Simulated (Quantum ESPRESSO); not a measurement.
# The valence band of TiS2 as photoemission sees it, part 4 of 22

Wanted: projected DOS of TiS2, weighted into photoemission and X-ray emission spectra, at several levels of theory.

Quantum ESPRESSO 7.5; DFT, PBE, plane waves, ultrasoft GBRV pseudopotentials, scalar-relativistic (the session's first sound run).

So far. Step 2 (The base run: self-consistent run): The run ends at a pressure of 0.42 GPa, with forces up to 0.15 eV/Å.

The database entry behind the starting cell is an old determination (1949), so it need not match the best structure at ambient conditions.

### 4. Projected DOS and spectra (continued)

Window up to 9.2 eV. Shell moments, by row:

| element | shell | occupied states an atom | centre of occupied part (eV) | rms width of occupied part (eV) | centre up to the window's top (eV) | rms width up to the window's top (eV) |
| --- | --- | --- | --- | --- | --- | --- |
| Ti | 4s | 0.545 | -8.374 | 4.477 | 1.011 | 8.404 |
| Ti | 4p* | 0.2474 | -3.594 | 2.871 | 7.037 | 2.993 |
| Ti | 3d | 2.319 | -3.313 | 2.354 | 0.8047 | 2.828 |
| S | 3s | 1.856 | -11.71 | 2.169 | -10.8 | 4.418 |
| S | 3p | 4.589 | -2.931 | 1.509 | -1.631 | 2.986 |

The broadened DOS, unweighted empty DOS by E, zero at the Fermi level; read off at these points:

E (eV), broadened DOS, unweighted empty DOS (states/eV/cell) and a bar:
```
    -0.93       0.00 
    -0.63       0.00 
    -0.43       0.01 
    -0.13       0.21 #
    -0.03       0.39 ##
     0.07       0.64 ####
     0.37       1.71 ###########
     0.57       2.32 ##############
     0.87       2.35 ###############
     1.17       2.60 ################
     1.37       3.80 ########################
     1.67       4.82 ##############################
     1.87       3.71 #######################
     2.17       1.10 #######
     2.37       0.35 ##
     2.67       1.00 ######
     2.97       2.76 #################
     3.17       3.46 ######################
     3.27       3.53 ######################
     3.47       3.29 ####################
     3.67       2.77 #################
     3.97       1.56 ##########
     4.17       0.75 #####
     4.47       0.12 #
     4.67       0.02 
     4.97       0.00 
     5.27       0.01 
     5.47       0.03 
     5.77       0.16 #
     5.97       0.27 ##
     6.27       0.43 ###
     6.47       0.69 ####
     6.77       1.18 #######
     7.07       1.64 ##########
     7.27       1.99 ############
     7.57       2.04 #############
     7.77       1.92 ############
     8.07       2.11 #############
     8.27       2.46 ###############
     8.57       2.58 ################
```

The spectra weight each projected shell by its atomic cross section (Dirac–Hartree–Slater) and angular factor, for linear light with the analyser at 0° from the polarisation. Broadening, on top of any smearing of the DOS itself: a Gaussian of 0.45 eV and a Lorentzian of 0.2 eV plus 0 times the binding energy (full widths), Fermi edge at 20 K. Curves are cut 10 eV under the photon energy, above any shell that the free atom's threshold puts out of reach, or at the lower edge of the window: 11 eV at 21.2 eV, 15.5 eV at 40.8 eV, 15.5 eV at 900 eV, 15.5 eV at 1486.7 eV and 15.5 eV at 5950 eV. A star in tables and legends marks shells that hold the states left over by the projection (1.2 % of the filled ones), a stand-in for orbitals that the files don't project on. Dipole terms alone, which is rough above 3 keV; no background, satellites or final-state effects.

How the area divides among the shells (%):

| shell | 21.2 eV | 40.8 eV | 900 eV | 1486.7 eV | 5950 eV |
| --- | --- | --- | --- | --- | --- |
| Ti 4s | 0.2 | 0.9 | 1.7 | 2.2 | 3.8 |
| Ti 3d | 18.7 | 64.9 | 4.4 | 2.2 | 0.2 |
| S 3s | 0.0 | 21.6 | 53.4 | 65.7 | 87.8 |
| S 3p | 81.0 | 12.6 | 40.2 | 29.7 | 8.1 |

Cross sections used, in Mb an electron:

| shell | 21.2 eV | 40.8 eV | 900 eV | 1486.7 eV | 5950 eV |
| --- | --- | --- | --- | --- | --- |
| Ti 4s | 0.081 | 0.061 | 6.1e-4 | 2.3e-4 | 1.0e-5 |
| Ti 3d | 2.5 | 2.0 | 5.9e-4 | 9.2e-5 | 3.0e-7 |
| S 3s | - | 0.21 | 0.0028 | 9.8e-4 | 3.4e-5 |
| S 3p | 1.1 | 0.14 | 0.0011 | 2.5e-4 | 2.5e-6 |

The DOS is smeared over a finite mesh, so a small value at the Fermi level depends on both. At the Fermi level the DOS is 0.43 states/eV a cell, and on the broadened curves Ti 3d holds 48 % of the total there.

### 5. The base run: bands

The bands are solved at chosen points on the fixed potential.

The input, bands.in:

```
&control
  calculation = 'bands'
  prefix = 'pes'
  outdir = './tmp'
  pseudo_dir = './pp'
  verbosity = 'high'
/
&system
  ibrav = 0
  nat = 3
  ntyp = 2
  ecutwfc = 40.0
  ecutrho = 200.0
  occupations = 'smearing'
  nbnd = 22
  smearing = 'fd'
  degauss = 0.00147
/
&electrons
  conv_thr = 1.8e-08
  mixing_beta = 0.5
  electron_maxstep = 120
  diago_full_acc = .true.
/
ATOMIC_SPECIES
Ti 47.8670 ti_pbe_v1.4.uspp.F.UPF
S 32.0600 s_pbe_v1.4.uspp.F.UPF
CELL_PARAMETERS angstrom
 3.412000000 0.000000000 0.000000000
 -1.706000000 2.954878678 0.000000000
 0.000000000 0.000000000 5.695000000
ATOMIC_POSITIONS crystal
Ti 0.000000000 0.000000000 0.000000000
S 0.666666667 0.333333333 0.750000000
S 0.333333333 0.666666667 0.250000000
K_POINTS crystal
93
 0.00000000 0.00000000 0.00000000 1
 0.05000000 0.00000000 0.00000000 1
 0.10000000 0.00000000 0.00000000 1
 0.15000000 0.00000000 0.00000000 1
 0.20000000 0.00000000 0.00000000 1
 0.25000000 0.00000000 0.00000000 1
 ! [... 85 more points ...]
 0.33333300 0.33333300 0.05000000 1
 0.33333300 0.33333300 0.00000000 1
```

Launch:

```console
$ OMP_NUM_THREADS=1 mpirun -n 4 pw.x -nk 4 -in bands.in > bands.out
```

What it wrote:

```text
[banner, memory and clock lines left out]
Program PWSCF v.7.5 starts

          URL

     Atomic positions and unit cell read from directory:
     ./tmp/pes.save/

     Message from routine setup:
     using ibrav=0 with symmetry is DISCOURAGED, use correct ibrav instead

     G-vector sticks info

     bravais-lattice index     =            0
     lattice parameter (alat)  =       6.4477  a.u.
     unit-cell volume          =     387.4708 (a.u.)^3
     number of atoms/cell      =            3
     number of atomic types    =            2
     number of electrons       =        24.00
     number of Kohn-Sham states=           22
     kinetic-energy cutoff     =      40.0000  Ry
     charge density cutoff     =     200.0000  Ry
     Exchange-correlation=  SLA  PW   PBX  PBC
                           (   1   4   3   4   0   0   0)

     celldm(1)=   6.447746  celldm(2)=   0.000000  celldm(3)=   0.000000
     celldm(4)=   0.000000  celldm(5)=   0.000000  celldm(6)=   0.000000

     crystal axes: (cart. coord. in units of alat)
               a(1) = (   1.000000   0.000000   0.000000 )
               a(2) = (  -0.500000   0.866025   0.000000 )
               a(3) = (   0.000000   0.000000   1.669109 )

     reciprocal axes: (cart. coord. in units 2 pi/alat)
               b(1) = (  1.000000  0.577350 -0.000000 )
               b(2) = (  0.000000  1.154701  0.000000 )
               b(3) = (  0.000000 -0.000000  0.599122 )

     PseudoPot. # 1 for Ti read from file:
     ./pp/ti_pbe_v1.4.uspp.F.UPF
     Pseudo is Ultrasoft + core correction, Zval = 12.0
     Generated by new atomic code, or converted to UPF format
     Using radial grid of  851 points,  6 beta functions with:
                l(1) =   0
                l(2) =   0
                l(3) =   1
                l(4) =   1
                l(5) =   2
                l(6) =   2
     Q(r) pseudized with  6 coefficients,  rinner =    1.000   1.000   1.000
                                                       1.000   1.000

     PseudoPot. # 2 for S  read from file:
     ./pp/s_pbe_v1.4.uspp.F.UPF
     Pseudo is Ultrasoft + core correction, Zval =  6.0
     Generated by new atomic code, or converted to UPF format
     Using radial grid of  907 points,  6 beta functions with:
                l(1) =   0
                l(2) =   0
                l(3) =   1
                l(4) =   1
                l(5) =   2
                l(6) =   2
     Q(r) pseudized with  8 coefficients,  rinner =    1.300   1.300   1.300
                                                       1.300   1.300

     atomic species   valence    mass     pseudopotential
     Ti               12.00    47.86700     Ti( 1.00)
     S                 6.00    32.06000     S ( 1.00)

     12 Sym. Ops., with inversion, found

                                    s                        frac. trans.

      isym =  1     identity

 cryst.   s( 1) = (     1          0          0      )
                  (     0          1          0      )
                  (     0          0          1      )

 cart.    s( 1) = (  1.0000000  0.0000000  0.0000000 )
                  (  0.0000000  1.0000000  0.0000000 )
                  (  0.0000000  0.0000000  1.0000000 )

      isym =  2     180 deg rotation - cart. axis [1,0,0]

 cryst.   s( 2) = (     1          0          0      )
                  (    -1         -1          0      )
                  (     0          0         -1      )

 cart.    s( 2) = (  1.0000000  0.0000000  0.0000000 )
                  (  0.0000000 -1.0000000  0.0000000 )
                  (  0.0000000  0.0000000 -1.0000000 )

      isym =  3     120 deg rotation - cryst. axis [0,0,1]

 cryst.   s( 3) = (     0          1          0      )
                  (    -1         -1          0      )
                  (     0          0          1      )

 cart.    s( 3) = ( -0.5000000 -0.8660254  0.0000000 )
                  (  0.8660254 -0.5000000  0.0000000 )
                  (  0.0000000  0.0000000  1.0000000 )

      isym =  4     120 deg rotation - cryst. axis [0,0,-1]

 cryst.   s( 4) = (    -1         -1          0      )
                  (     1          0          0      )
                  (     0          0          1      )

 cart.    s( 4) = ( -0.5000000  0.8660254  0.0000000 )
                  ( -0.8660254 -0.5000000  0.0000000 )
                  (  0.0000000  0.0000000  1.0000000 )

      isym =  5     180 deg rotation - cryst. axis [0,1,0]

 cryst.   s( 5) = (    -1         -1          0      )
[...]
cart.    s( 5) = ( -0.5000000 -0.8660254  0.0000000 )
[...]
isym =  6     180 deg rotation - cryst. axis [1,1,0]

 cryst.   s( 6) = (     0          1          0      )
[...]
cart.    s( 6) = ( -0.5000000  0.8660254  0.0000000 )
[...]
isym =  7     inversion

 cryst.   s( 7) = (    -1          0          0      )
[...]
cart.    s( 7) = ( -1.0000000  0.0000000  0.0000000 )
[...]
isym =  8     inv. 180 deg rotation - cart. axis [1,0,0]

 cryst.   s( 8) = (    -1          0          0      )
[...]
cart.    s( 8) = ( -1.0000000  0.0000000  0.0000000 )
[...]
isym =  9     inv. 120 deg rotation - cryst. axis [0,0,1]

 cryst.   s( 9) = (     0         -1          0      )
[...]
cart.    s( 9) = (  0.5000000  0.8660254  0.0000000 )
[...]
isym = 10     inv. 120 deg rotation - cryst. axis [0,0,-1]

 cryst.   s(10) = (     1          1          0      )
[...]
cart.    s(10) = (  0.5000000 -0.8660254  0.0000000 )
[...]
isym = 11     inv. 180 deg rotation - cryst. axis [0,1,0]

 cryst.   s(11) = (     1          1          0      )
                  (     0         -1          0      )
                  (     0          0          1      )

 cart.    s(11) = (  0.5000000  0.8660254  0.0000000 )
                  (  0.8660254 -0.5000000  0.0000000 )
                  (  0.0000000  0.0000000  1.0000000 )

      isym = 12     inv. 180 deg rotation - cryst. axis [1,1,0]

 cryst.   s(12) = (     0         -1          0      )
                  (    -1          0          0      )
                  (     0          0          1      )

 cart.    s(12) = (  0.5000000 -0.8660254  0.0000000 )
                  ( -0.8660254 -0.5000000  0.0000000 )
                  (  0.0000000  0.0000000  1.0000000 )

   Cartesian axes

     site n.     atom                  positions (alat units)
         1        Ti     tau(   1) = (   0.0000000   0.0000000   0.0000000  )
[...]
k(   90) = (   0.3333330   0.3333330   0.1500000), wk =   0.0215054
        k(   91) = (   0.3333330   0.3333330   0.1000000), wk =   0.0215054
        k(   92) = (   0.3333330   0.3333330   0.0500000), wk =   0.0215054
        k(   93) = (   0.3333330   0.3333330   0.0000000), wk =   0.0215054

     Dense  grid:    18571 G-vectors     FFT dimensions: (  30,  30,  50)

     Smooth grid:    13225 G-vectors     FFT dimensions: (  25,  25,  45)

     Dynamical RAM for                 wfc:       0.56 MB

     Dynamical RAM for     wfc (w. buffer):       0.56 MB

     Dynamical RAM for           str. fact:       0.57 MB

     Dynamical RAM for           local pot:       0.00 MB

     Dynamical RAM for          nlocal pot:       1.36 MB

     Dynamical RAM for                qrad:       2.27 MB

     Dynamical RAM for          rho,v,vnew:       1.88 MB

     Dynamical RAM for           G-vectors:       1.16 MB

     Dynamical RAM for          h,s,v(r/c):       0.09 MB

     Dynamical RAM for          <psi|beta>:       0.02 MB

     Dynamical RAM for                 psi:       1.11 MB

     Dynamical RAM for                hpsi:       1.11 MB

     Dynamical RAM for                spsi:       1.11 MB

     Dynamical RAM for      wfcinit/wfcrot:       1.12 MB

     Dynamical RAM for           addusdens:      13.53 MB

     Check: negative core charge=   -0.000003

     The potential is recalculated from file :
     ./tmp/pes.save/charge-density

     negative rho (up, down):  1.631E-03 0.000E+00
     Starting wfcs are   18 randomized atomic wfcs +    4 random wfcs

     Band Structure Calculation
     Davidson diagonalization with overlap

     Computing kpt #:     1  of    24 on this pool

     Computing kpt #:     2  of    24 on this pool

     Computing kpt #:     3  of    24 on this pool

     Computing kpt #:     4  of    24 on this pool

     Computing kpt #:     5  of    24 on this pool

     Computing kpt #:     6  of    24 on this pool

     Computing kpt #:     7  of    24 on this pool

     Computing kpt #:     8  of    24 on this pool

     Computing kpt #:     9  of    24 on this pool

     Computing kpt #:    10  of    24 on this pool

     Computing kpt #:    11  of    24 on this pool

     Computing kpt #:    12  of    24 on this pool

     Computing kpt #:    13  of    24 on this pool

     Computing kpt #:    14  of    24 on this pool

     Computing kpt #:    15  of    24 on this pool

     Computing kpt #:    16  of    24 on this pool

     Computing kpt #:    17  of    24 on this pool

     Computing kpt #:    18  of    24 on this pool

     Computing kpt #:    19  of    24 on this pool

     Computing kpt #:    20  of    24 on this pool

     Computing kpt #:    21  of    24 on this pool

     Computing kpt #:    22  of    24 on this pool

     Computing kpt #:    23  of    24 on this pool

     Computing kpt #:    24  of    24 on this pool

     ethr =  7.50E-11,  avg # of iterations = 48.3

     End of band structure calculation

          k = 0.0000 0.0000 0.0000 (  1677 PWs)   bands (ev):

   -49.8406 -26.0675 -26.0220 -26.0220  -5.9395  -4.2580   2.4836   5.0424
     5.0424   7.7850   7.8803   7.8803   8.3005   8.3005   8.7158  11.2503
    11.2503  13.8662  14.6739  17.3587  17.3587  19.1320

          k = 0.0500 0.0289 0.0000 (  1675 PWs)   bands (ev):

   -49.8403 -26.0669 -26.0252 -26.0228  -5.9099  -4.2517   2.5203   4.9846
     5.0531   7.5593   7.6835   7.7896   8.4148   8.4860   8.7733  11.1733
    11.2359  14.0576  14.8068  17.2877  17.4658  19.1479

          k = 0.1000 0.0577 0.0000 (  1683 PWs)   bands (ev):

   -49.8395 -26.0651 -26.0344 -26.0248  -5.8224  -4.2334   2.6293   4.8307
     5.0835   6.9655   7.3715   7.7679   8.4480   8.7608   8.9290  11.0334
    11.2050  14.5198  15.1691  17.1262  17.7734  19.1588

          k = 0.1500 0.0866 0.0000 (  1671 PWs)   bands (ev):

   -49.8381 -26.0624 -26.0485 -26.0281  -5.6809  -4.2052   2.8066   4.6225
     5.1273   6.2759   7.0674   7.6473   8.4037   8.9943   9.0994  10.9683
    11.1866  15.0264  15.6540  17.0169  18.2363  18.5788

          k = 0.2000 0.1155 0.0000 (  1669 PWs)   bands (ev):

   -49.8365 -26.0667 -26.0586 -26.0322  -5.4926  -4.1705   3.0447   4.3959
     5.1749   5.5653   6.7979   7.3893   8.3331   9.1576   9.2601  11.0288
    11.2077  15.3203  16.0687  17.1783  17.6782  18.5202

          k = 0.2500 0.1443 0.0000 (  1661 PWs)   bands (ev):

   -49.8347 -26.0863 -26.0548 -26.0367  -5.2678  -4.1341   3.3304   4.1589
     4.9087   5.2139   6.5781   7.0200   8.2561   9.2506   9.4108  11.1750
    11.2743  15.3042  16.1747  16.8965  17.7083  18.3787

          k = 0.3000 0.1732 0.0000 (  1655 PWs)   bands (ev):

   -49.8328 -26.1060 -26.0508 -26.0412  -5.0210  -4.1022   3.6110   3.8817
     4.4331   5.2334   6.4169   6.5945   8.1822   9.2935   9.5450  11.3311
    11.3698  15.1443  15.8803  16.4195  18.1055  18.3610

          k = 0.3500 0.2021 0.0000 (  1651 PWs)   bands (ev):

   -49.8312 -26.1236 -26.0473 -26.0452  -4.7705  -4.0824   3.3578   4.0334
     4.2229   5.2298   6.1617   6.3142   8.1179   9.3110   9.6486  11.4365
    11.4690  14.9748  15.4501  16.1803  17.7161  18.4163

          k = 0.4000 0.2309 0.0000 (  1640 PWs)   bands (ev):

[...]
11.5514  14.8071  15.1796  16.0368  17.4129  18.3341

          k = 0.4500 0.2598 0.0000 (  1634 PWs)   bands (ev):

[...]
11.6048  14.6377  15.1107  15.9613  17.2211  18.1982

          k = 0.5000 0.2887 0.0000 (  1638 PWs)   bands (ev):

[...]
11.6232  14.5680  15.1076  15.9388  17.1555  18.1359

          k = 0.4833 0.3175 0.0000 (  1626 PWs)   bands (ev):

[...]
11.5763  14.6458  15.1282  15.9075  17.1909  18.1541

          k = 0.4667 0.3464 0.0000 (  1638 PWs)   bands (ev):

[...]
11.4522  14.8614  15.1632  15.8610  17.2777  18.2081

          k = 0.4500 0.3753 0.0000 (  1642 PWs)   bands (ev):

[...]
11.4111  15.1350  15.1752  15.9126  17.3809  18.2971

          k = 0.4333 0.4041 0.0000 (  1644 PWs)   bands (ev):

[...]
11.3524  15.0137  15.5463  16.1173  17.4760  18.4191

          k = 0.4167 0.4330 0.0000 (  1644 PWs)   bands (ev):

[...]
11.2760  14.8530  15.9393  16.4307  17.5520  18.5694

[...]
k = 0.3333 0.5773 0.2097 (  1650 PWs)   bands (ev):

[...]
11.2953  15.6371  15.8707  15.8707  17.8095  18.9295

          k = 0.3333 0.5773 0.1797 (  1644 PWs)   bands (ev):

[...]
11.2006  15.3416  16.0885  16.0885  17.9994  18.9086

          k = 0.3333 0.5773 0.1498 (  1653 PWs)   bands (ev):

[...]
11.0980  15.0709  16.3383  16.3384  18.1469  18.8832

          k = 0.3333 0.5773 0.1198 (  1650 PWs)   bands (ev):

[...]
10.9967  14.8361  16.6017  16.6017  18.2581  18.8541

          k = 0.3333 0.5773 0.0899 (  1665 PWs)   bands (ev):

   -49.8273 -26.1103 -26.1103 -26.0390  -4.0604  -4.0604   3.6055   3.6545
     3.6545   5.2785   5.2785   5.3611   8.9646   9.5092   9.5092  10.9051
    10.9051  14.6451  16.8565  16.8565  18.3399  18.8225

          k = 0.3333 0.5773 0.0599 (  1650 PWs)   bands (ev):

   -49.8273 -26.1103 -26.1103 -26.0390  -4.0608  -4.0608   3.5689   3.6917
     3.6917   5.2255   5.2255   5.4244   8.9625   9.5498   9.5498  10.8314
    10.8314  14.5041  17.0760  17.0760  18.3969  18.7910

          k = 0.3333 0.5773 0.0300 (  1662 PWs)   bands (ev):

   -49.8273 -26.1103 -26.1103 -26.0390  -4.0611  -4.0611   3.5466   3.7170
     3.7170   5.1903   5.1903   5.4641   8.9611   9.5776   9.5776  10.7831
    10.7831  14.4176  17.2283  17.2284  18.4309  18.7658

          k = 0.3333 0.5773 0.0000 (  1668 PWs)   bands (ev):

   -49.8273 -26.1103 -26.1103 -26.0390  -4.0612  -4.0612   3.5391   3.7259
     3.7259   5.1778   5.1778   5.4777   8.9606   9.5875   9.5875  10.7662
    10.7662  14.3884  17.2836  17.2836  18.4422  18.7558

     XML data file, pseudopotentials, collected wavefunctions

                                        0.00s GPU  (    1263 calls)
```

It took 9.2 s on 4 MPI ranks of Intel Xeon Platinum 8488C (Sapphire Rapids), shared host; 36 s of CPU time.

Electronic bands along the path, in eV, zero at the Fermi level; # counts the bands kept:

| point | #5 | #6 | #7 | #8 | #9 | #10 | #11 | #12 |
| --- | --- | --- | --- | --- | --- | --- | --- | --- |
| Γ | -2.77 | -0.03 | 0.06 | 0.06 | 0.48 | 0.48 | 0.90 | 3.43 |
| halfway | -2.91 | -2.60 | -1.24 | -0.80 | 0.44 | 1.43 | 1.59 | 3.36 |
| M | -2.90 | -2.65 | -2.63 | -1.59 | 0.21 | 1.51 | 1.91 | 3.67 |
| halfway | -2.96 | -2.87 | -2.61 | -2.27 | 0.90 | 1.57 | 1.82 | 3.14 |
| K | -4.09 | -2.64 | -2.64 | -2.34 | 1.14 | 1.77 | 1.77 | 2.95 |
| halfway | -3.29 | -2.62 | -2.00 | -0.92 | 0.70 | 1.52 | 1.73 | 2.82 |
| Γ | -2.77 | -0.03 | 0.06 | 0.06 | 0.48 | 0.48 | 0.90 | 3.43 |
| halfway | -2.75 | -1.18 | -0.03 | -0.03 | 0.48 | 0.48 | 1.32 | 3.58 |
| A | -2.73 | -2.44 | -0.11 | -0.11 | 0.47 | 0.47 | 1.49 | 3.73 |
| halfway | -2.63 | -2.62 | -1.34 | -1.21 | 0.43 | 1.51 | 1.94 | 2.88 |
| L | -2.81 | -2.80 | -1.26 | -1.26 | -0.06 | 1.51 | 1.88 | 3.34 |
| halfway | -2.94 | -2.93 | -2.17 | -1.65 | 0.60 | 1.57 | 1.71 | 3.14 |
| H | -3.82 | -3.02 | -2.20 | -2.20 | 1.16 | 1.46 | 1.46 | 3.63 |
| halfway | -2.73 | -2.35 | -2.06 | -1.32 | 0.89 | 1.21 | 1.97 | 2.99 |
| A | -2.73 | -2.44 | -0.11 | -0.11 | 0.47 | 0.47 | 1.49 | 3.73 |
| jump to L | -2.81 | -2.80 | -1.26 | -1.26 | -0.06 | 1.51 | 1.88 | 3.34 |
| halfway | -2.89 | -2.73 | -1.88 | -1.42 | 0.12 | 1.51 | 1.90 | 3.57 |
| M | -2.90 | -2.65 | -2.63 | -1.59 | 0.21 | 1.51 | 1.91 | 3.67 |
| jump to H | -3.82 | -3.02 | -2.20 | -2.20 | 1.16 | 1.46 | 1.46 | 3.63 |
| halfway | -4.10 | -2.63 | -2.41 | -2.41 | 1.15 | 1.60 | 1.60 | 3.28 |
| K | -4.09 | -2.64 | -2.64 | -2.34 | 1.14 | 1.77 | 1.77 | 2.95 |

Of the bands kept, 3 cross the Fermi level on this path.

(Continued in part 5 of 22.)

[Logs are printed without paths, hosts, clocks, repeated set-up lines and the standing remarks that a program may print on its own settings, such as how far it seeks lower states.]

[Hosts, paths, dates, database ids (printed as entryN), source tags and the programs' standing remarks are cut or masked in the printed files.]

[Maps of the electrostatic potential energy from the unnamed code leave out the sawtooth potential of an applied field or a dipole correction, so their vacuum need not be flat; work functions include it.]

[Peak lists hold at most the 14 tallest peaks of each spectrum; further lines can be left out.]
